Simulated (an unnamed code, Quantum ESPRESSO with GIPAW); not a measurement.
# K8Br3Cl5: NMR lines of the sites in substituted KBr, part 2 of 2

The unnamed code and Quantum ESPRESSO with GIPAW; PBEsol.

So far. Step 2 (Electric field gradients): The largest coupling is 4.0 MHz, on Br10 (Br bound to K8).

The structure was built from a prototype and need not be the compound's stable phase.

## 3. The SCF step for GIPAW

Level of this step: DFT, PBEsol, plane-wave PAW (pslibrary 1.0.0 recipes), scalar-relativistic, ground state (Quantum ESPRESSO with GIPAW).

gipaw.x reads the ground state of pw.x, so the SCF is repeated there with files that carry the core reconstruction and a tight threshold. One k-point at (¼, ¼, ¼) stands for the zone, which converges faster than Γ at the same cost.

A patched development version of Quantum ESPRESSO. The PAW files were made with ld1.x from the pslibrary 1.0.0 recipes, with GIPAW reconstruction switched on.

Input file scf.in:

```
&control
  calculation = 'scf'
  prefix = 'x'
  outdir = './tmp/'
  pseudo_dir = './'
/
&system
  ibrav = 0
  nat = 16
  ntyp = 3
  ecutwfc = 60
  ecutrho = 360
  nbnd = 79
  nosym = .true.
/
&electrons
  conv_thr = 1.0d-09
  mixing_beta = 0.7
  electron_maxstep = 100
/
ATOMIC_SPECIES
  K 39.098 K.pbesol-spn-kjpaw_psl.1.0.0-gipaw.UPF
  Br 79.904 Br.pbesol-dn-kjpaw_psl.1.0.0-gipaw.UPF
  Cl 35.450 Cl.pbesol-n-kjpaw_psl.1.0.0-gipaw.UPF
CELL_PARAMETERS angstrom
  7.64353075 0.00276486 -0.00103065
  0.00276486 7.63780619 -0.00029088
  -0.00103065 -0.00029088 7.63944329
ATOMIC_POSITIONS crystal
  K 0.99803717 -0.00273327 0.00446876
  K 0.99718580 0.99694330 0.49898779
  K -0.00237400 0.50283700 1.00468124
  K -0.00253937 0.50264532 0.49929104
  K 0.50274163 0.99700471 0.00500532
  K 0.50203984 -0.00272351 0.49964480
  K 0.50239479 0.50256402 0.00486090
  K 0.50250360 0.50283820 0.49938152
  Br 0.24984946 0.25004776 0.25214000
  Br 0.24991675 0.74989076 0.75214426
  Br 0.75021675 0.24999018 0.75215739
  Cl 0.25053220 0.24993151 0.75220612
  Cl 0.25052106 0.74987345 0.25233044
  Cl 0.74969409 0.24994480 0.25232925
  Cl 0.75022695 0.74999942 0.25130436
  Cl 0.74978229 0.74991736 0.75114781
K_POINTS crystal
  1
  0.25 0.25 0.25 1
```

Command:

```console
$ mpirun -np 4 pw.x -in scf.in > scf.out
```

What it wrote:

```text
[...]
as large as its charge; the limit is 4.5
     Functions over the limit replaced by smooth ones with the moment of the charge, as mend_augmentation asks: 1
     This moves results (see INPUT_PW). Waves and levels in the save fit builds from 8.0dev_s219 on

     bravais-lattice index     =            0
     lattice parameter (alat)  =      14.4442  a.u.
     unit-cell volume          =    3009.6840 (a.u.)^3
     number of atoms/cell      =           16
     number of atomic types    =            3
     number of electrons       =       158.00
     number of Kohn-Sham states=           79
     kinetic-energy cutoff     =      60.0000  Ry
     charge density cutoff     =     360.0000  Ry
     scf convergence threshold =      1.0E-09
     mixing beta               =       0.7000
     number of iterations used =            8  plain     mixing
     Exchange-correlation= SLA-PW-PSX-PSC
                           (   1   4  10   8   0   0   0)
[...]
K                 9.00    39.09800     K ( 1.00)
     Br               17.00    79.90400     Br( 1.00)
     Cl                7.00    35.45000     Cl( 1.00)

     No symmetry found
[...]
number of k points=     1
[...]
Dense  grid:   347357 G-vectors     FFT dimensions: (  90,  90,  90)

     Smooth grid:   189155 G-vectors     FFT dimensions: (  72,  72,  72)

     Check: negative core charge=   -0.000002

     Initial potential from superposition of free atoms

     starting charge     157.8513, renormalised to     158.0000
     Starting wfcs are  111 randomized atomic wfcs

     Self-consistent Calculation

     iteration #  1     ecut=    60.00 Ry     beta= 0.70
     Davidson diagonalization with overlap
     ethr =  1.00E-02,  avg # of iterations =  1.0

     Threshold (ethr) on eigenvalues was too large:
     Diagonalizing with lowered threshold

     Davidson diagonalization with overlap
     ethr =  3.01E-04,  avg # of iterations =  3.0

     total energy              =   -2625.04551349 Ry
     estimated scf accuracy    <       0.38956650 Ry

     iteration #  2     ecut=    60.00 Ry     beta= 0.70
     Davidson diagonalization with overlap
     ethr =  2.47E-04,  avg # of iterations =  3.0

     total energy              =   -2625.16634703 Ry
     estimated scf accuracy    <       0.12861221 Ry

     iteration #  3     ecut=    60.00 Ry     beta= 0.70
     Davidson diagonalization with overlap
     ethr =  8.14E-05,  avg # of iterations =  2.0

     total energy              =   -2625.19257947 Ry
     estimated scf accuracy    <       0.00217762 Ry

     iteration #  4     ecut=    60.00 Ry     beta= 0.70
     Davidson diagonalization with overlap
     ethr =  1.38E-06,  avg # of iterations =  3.0

     total energy              =   -2625.19332612 Ry
     estimated scf accuracy    <       0.00061989 Ry

     iteration #  5     ecut=    60.00 Ry     beta= 0.70
     Davidson diagonalization with overlap
     ethr =  3.92E-07,  avg # of iterations =  2.0

     total energy              =   -2625.19342230 Ry
     estimated scf accuracy    <       0.00005892 Ry

     iteration #  6     ecut=    60.00 Ry     beta= 0.70
     Davidson diagonalization with overlap
     ethr =  3.73E-08,  avg # of iterations =  2.0

     total energy              =   -2625.19343582 Ry
     estimated scf accuracy    <       0.00000184 Ry

     iteration #  7     ecut=    60.00 Ry     beta= 0.70
     Davidson diagonalization with overlap
     ethr =  1.16E-09,  avg # of iterations =  4.0

     total energy              =   -2625.19343698 Ry
     estimated scf accuracy    <       0.00000097 Ry

     iteration #  8     ecut=    60.00 Ry     beta= 0.70
     Davidson diagonalization with overlap
     ethr =  6.12E-10,  avg # of iterations =  2.0

     total energy              =   -2625.19343711 Ry
     estimated scf accuracy    <       0.00000004 Ry

     iteration #  9     ecut=    60.00 Ry     beta= 0.70
     Davidson diagonalization with overlap
     ethr =  2.67E-11,  avg # of iterations =  3.0

     total energy              =   -2625.19343713 Ry
     estimated scf accuracy    <          1.4E-09 Ry

     iteration # 10     ecut=    60.00 Ry     beta= 0.70
     Davidson diagonalization with overlap
     ethr =  9.14E-13,  avg # of iterations =  4.0

     End of self-consistent calculation
     [one-electron energies left out]

!    total energy              =   -2625.19343713 Ry
     total all-electron energy =    -29859.981414 Ry
     estimated scf accuracy    <          4.2E-10 Ry

     The total energy is the sum of the following terms:
     one-electron contribution =   -1028.18482736 Ry
     hartree contribution      =     541.26229169 Ry
     xc contribution           =    -233.86144053 Ry
     ewald contribution        =    -830.69686029 Ry
     one-center paw contrib.   =   -1073.71260065 Ry

     convergence has been achieved in  10 iterations
[...]
JOB DONE.
```

## 4. Shieldings

Linear response to a magnetic field of long wavelength gives the induced current, and from it the shielding tensor of every atom at once.

Input file nmr.in:

```
&inputgipaw
  job = 'nmr'
  prefix = 'x'
  tmp_dir = './tmp/'
  restart_mode = 'from_scratch'
  verbosity = 'low'
  q_gipaw = 0.01
  spline_ps = .true.
  conv_threshold = 1.0d-12
  use_nmr_macroscopic_shape = .false.
  pawproj(1) = .true.
  pawproj(2) = .true.
  pawproj(3) = .true.
/
```

Command:

```console
$ mpirun -np 4 gipaw.x -in nmr.in > nmr.out
```

What it wrote:

```text
[banner, memory and clock lines left out]
[a note of our patched build left out]

     Parallelizing q-star over 1 images

     IMPORTANT: XC functional enforced from input :
     Exchange-correlation= PBESOL
                           (   1   4  10   8   0   0   0)
     Any further DFT definition will be discarded
     Please, verify this is what you really want

     In Br.pbesol-dn-kjpaw_psl.1.0.0-gipaw.UPF the largest augmentation function (projectors 1 and 2, L = 0) is 11.3 times
     as large as its charge; the limit is 4.5
     Functions over the limit replaced by smooth ones with the moment of the charge, as in the saved run: 1

     Check: negative core charge=   -0.000002
[...]
projs nearly linearly dependent: l=0  n1,n2= 1, 2  s=  0.99583929
[...]
alpha_pv=    116.4273 eV

     spline_ps is .false., expect some extrapolation errors

     q-space interpolation up to    72.00 Rydberg

     GIPAW job: nmr
     NMR macroscopic correction: no
[...]
Computing the magnetic susceptibility     isolve=0    ethr=  0.1000E-11
     Starting from scratch
     k-point #    1 of     1      pool #  1

     End of magnetic susceptibility calculation

     f-sum rule (1st term):
          -143.3217          0.1383          0.1383
             0.1383       -143.3187          0.1381
             0.1382          0.1381       -143.3189

     f-sum rule (2nd term):
            -1.5638          0.0001          0.0000
             0.0001         -1.5640          0.0000
             0.0000          0.0000         -1.5640

     f-sum rule (should be  -145.2369):
          -144.8855          0.1384          0.1383
             0.1384       -144.8827          0.1381
             0.1382          0.1381       -144.8829

[... susceptibilities left out ...]
     Contributions to the NMR chemical shifts: -------------------------------

     Macroscopic shape contribution in ppm:                    0.00
             0.0000          0.0000          0.0000
             0.0000          0.0000          0.0000
             0.0000          0.0000          0.0000

     Core contribution in ppm:

     Atom  1  K   pos: (  0.998036 -0.002370  0.004332)  core sigma:        1192.38
     Atom  2  K   pos: (  0.997479  0.996538  0.498549)  core sigma:        1192.38
     Atom  3  K   pos: ( -0.002328  0.502421  1.004125)  core sigma:        1192.38
     Atom  4  K   pos: ( -0.002425  0.502249  0.499005)  core sigma:        1192.38
     Atom  5  K   pos: (  0.503102  0.996440  0.004897)  core sigma:        1192.38
     Atom  6  K   pos: (  0.501971 -0.002559  0.499310)  core sigma:        1192.38
     Atom  7  K   pos: (  0.502576  0.502369  0.004771)  core sigma:        1192.38
     Atom  8  K   pos: (  0.502618  0.502624  0.499028)  core sigma:        1192.38
     Atom  9  Br  pos: (  0.249906  0.249941  0.251962)  core sigma:        2720.15
     Atom 10  Br  pos: (  0.250087  0.749391  0.751680)  core sigma:        2720.15
     Atom 11  Br  pos: (  0.750206  0.250046  0.751644)  core sigma:        2720.15
     Atom 12  Cl  pos: (  0.250521  0.249806  0.751761)  core sigma:        1049.87
     Atom 13  Cl  pos: (  0.250758  0.749393  0.252133)  core sigma:        1049.87
     Atom 14  Cl  pos: (  0.749750  0.250019  0.252084)  core sigma:        1049.87
     Atom 15  Cl  pos: (  0.750464  0.749699  0.251040)  core sigma:        1049.87
     Atom 16  Cl  pos: (  0.749952  0.749598  0.750616)  core sigma:        1049.87

     Bare contribution in ppm:

     Atom  1  K   pos: (  0.998036 -0.002370  0.004332)  bare sigma:         115.32
[...]
Atom  2  K   pos: (  0.997479  0.996538  0.498549)  bare sigma:         114.85
[...]
Atom  3  K   pos: ( -0.002328  0.502421  1.004125)  bare sigma:         115.32
[...]
Atom  4  K   pos: ( -0.002425  0.502249  0.499005)  bare sigma:         115.31
[...]
Atom  3  K   pos: ( -0.002328  0.502421  1.004125)  para_lq sigma:         110.78
[...]
Atom  4  K   pos: ( -0.002425  0.502249  0.499005)  para_lq sigma:         110.78
[...]
Atom  5  K   pos: (  0.503102  0.996440  0.004897)  para_lq sigma:         110.77
[...]
Atom  6  K   pos: (  0.501971 -0.002559  0.499310)  para_lq sigma:         110.78
[...]
Atom  7  K   pos: (  0.502576  0.502369  0.004771)  para_lq sigma:         110.77
[...]
Atom  8  K   pos: (  0.502618  0.502624  0.499028)  para_lq sigma:         110.78
[...]
Atom  9  Br  pos: (  0.249906  0.249941  0.251962)  para_lq sigma:        -545.83
[...]
Atom 10  Br  pos: (  0.250087  0.749391  0.751680)  para_lq sigma:        -545.86
[...]
Atom 11  Br  pos: (  0.750206  0.250046  0.751644)  para_lq sigma:        -545.71
[...]
Atom 12  Cl  pos: (  0.250521  0.249806  0.751761)  para_lq sigma:         159.19
[...]
Atom 13  Cl  pos: (  0.250758  0.749393  0.252133)  para_lq sigma:         158.22
[...]
Atom 14  Cl  pos: (  0.749750  0.250019  0.252084)  para_lq sigma:         158.27
[...]
Atom 15  Cl  pos: (  0.750464  0.749699  0.251040)  para_lq sigma:         157.49
[...]
Atom 16  Cl  pos: (  0.749952  0.749598  0.750616)  para_lq sigma:         158.26
[...]
Total NMR chemical shifts in ppm: ---------------------------------------
     (adopting the Simpson convention for anisotropy and asymmetry)-----------

     Atom  1  K   pos: (  0.998036 -0.002370  0.004332)  Total sigma:        1158.39
[...]
K       1    anisotropy:    -55.92    eta:    0.1120
[...]
Atom  2  K   pos: (  0.997479  0.996538  0.498549)  Total sigma:        1152.49
[...]
K       2    anisotropy:    -63.95    eta:    0.0014
[...]
Atom  3  K   pos: ( -0.002328  0.502421  1.004125)  Total sigma:        1158.36
[...]
K       3    anisotropy:    -55.84    eta:    0.1005
[...]
Atom  4  K   pos: ( -0.002425  0.502249  0.499005)  Total sigma:        1158.34
[...]
K       4    anisotropy:    -55.82    eta:    0.1231
[...]
Atom  5  K   pos: (  0.503102  0.996440  0.004897)  Total sigma:        1158.40
[...]
K       5    anisotropy:    -55.78    eta:    0.0964
[...]
Atom  6  K   pos: (  0.501971 -0.002559  0.499310)  Total sigma:        1158.30
[...]
K       6    anisotropy:    -56.04    eta:    0.1196
[...]
Atom  7  K   pos: (  0.502576  0.502369  0.004771)  Total sigma:        1152.38
[...]
K       7    anisotropy:    -63.76    eta:    0.0100
[...]
Atom  8  K   pos: (  0.502618  0.502624  0.499028)  Total sigma:        1158.26
[...]
K       8    anisotropy:    -55.80    eta:    0.1223
[...]
Atom  9  Br  pos: (  0.249906  0.249941  0.251962)  Total sigma:        2479.21
[...]
Br      9    anisotropy:   -149.57    eta:    0.0844
[...]
Atom 10  Br  pos: (  0.250087  0.749391  0.751680)  Total sigma:        2478.87
[...]
Br     10    anisotropy:   -149.80    eta:    0.0835
[...]
Atom 11  Br  pos: (  0.750206  0.250046  0.751644)  Total sigma:        2480.09
[...]
Br     11    anisotropy:   -150.28    eta:    0.0771
[...]
Atom 12  Cl  pos: (  0.250521  0.249806  0.751761)  Total sigma:         834.31
[...]
Cl     12    anisotropy:    -70.66    eta:    0.0044
[...]
Atom 13  Cl  pos: (  0.250758  0.749393  0.252133)  Total sigma:         840.36
[...]
Cl     13    anisotropy:    -70.70    eta:    0.3279
[...]
Atom 14  Cl  pos: (  0.749750  0.250019  0.252084)  Total sigma:         840.82
[...]
Cl     14    anisotropy:    -70.98    eta:    0.3308
[...]
Atom 15  Cl  pos: (  0.750464  0.749699  0.251040)  Total sigma:         857.07
[...]
Cl     15    anisotropy:    -54.67    eta:    0.0136
[...]
Atom 16  Cl  pos: (  0.749952  0.749598  0.750616)  Total sigma:         840.66
[...]
Cl     16    anisotropy:    -71.00    eta:    0.3328
[...]
```

This build of gipaw.x prints that it isn't audited and that its numbers are no references by themselves.

The f-sum rule, a check on cutoff and mesh, is missed by at most 0.35 electrons on its diagonal, or 0.02 an atom. Its off-diagonal terms don't vanish on a single k-point.

A miss over 0.008 electrons an atom is taken as too large, so these shieldings are not used. Thin k sampling, cutoff and PAW data all enter the sum rule, and none was varied here.

## 5. Sites, surroundings and quadrupolar couplings

The field gradients don't hang on that run, so they can still be read by class. Neighbours count within bond cut-offs, each next neighbour once. C_Q is for 35Cl, 39K and 81Br.

| atom | surroundings | further | mean bond (Å) | C_Q (MHz) | η_Q |
| --- | --- | --- | --- | --- | --- |
| K1 (×6) | K[8] Br3Cl5 | nearest cations 6 K | 3.309 | 0.12 | 0.22 |
| K2 (×2) | K[8] Br3Cl5 | nearest cations 6 K | 3.309 | 0.14 | 0.06 |
| Br9 (×2) | Br bound to K8 | - | 3.320 | -3.82 | 0.02 |
| Br11 | Br bound to K8 | - | 3.322 | -3.44 | 0.00 |
| Cl12 | Cl bound to K8 | - | 3.343 | 0.01 | 0.00 |
| Cl13 (×3) | Cl bound to K8 | - | 3.295 | -0.76 | 0.04 |
| Cl15 | Cl bound to K8 | - | 3.273 | -0.07 | 0.42 |

## 6. What came out

| Property | Result |
| --- | --- |
| 35Cl, Cl bound to K8 | 5 atoms, mean P_Q 0.46 MHz |
| 39K, K with 8 neighbours Br3Cl5 | 8 atoms, mean P_Q 0.12 MHz |
| 81Br, Br bound to K8 | 3 atoms, mean P_Q 3.74 MHz |

**Reading.** The shieldings were not obtained, since the f-sum rule is missed by 0.35 electrons; the structure and its quadrupolar couplings stand. The cell shrank by 10.5 % in volume. The arrangement drawn keeps symmetry (space group Pm-3m), so this is one ordered variant and shows little of real disorder. The run imposed no symmetry, so it holds only roughly: small differences between like sites, and small couplings on sites of high symmetry, are numerical noise.

[Banner, clock, file and message-heading lines were taken out of the pw.x and gipaw.x logs.]

[Logs are printed without paths, hosts, clocks, repeated set-up lines and the standing remarks that a program may print on its own settings, such as how far it seeks lower states.]

[Hosts, paths, dates, database ids (printed as entryN), source tags and the programs' standing remarks are cut or masked in the printed files.]

[Where a shifted k mesh is named, it is that of the shielding runs; field gradients and relaxations by the unnamed code can have run on the unshifted mesh.]

[This study's Quantum ESPRESSO runs used a patched development version (8.0dev).]
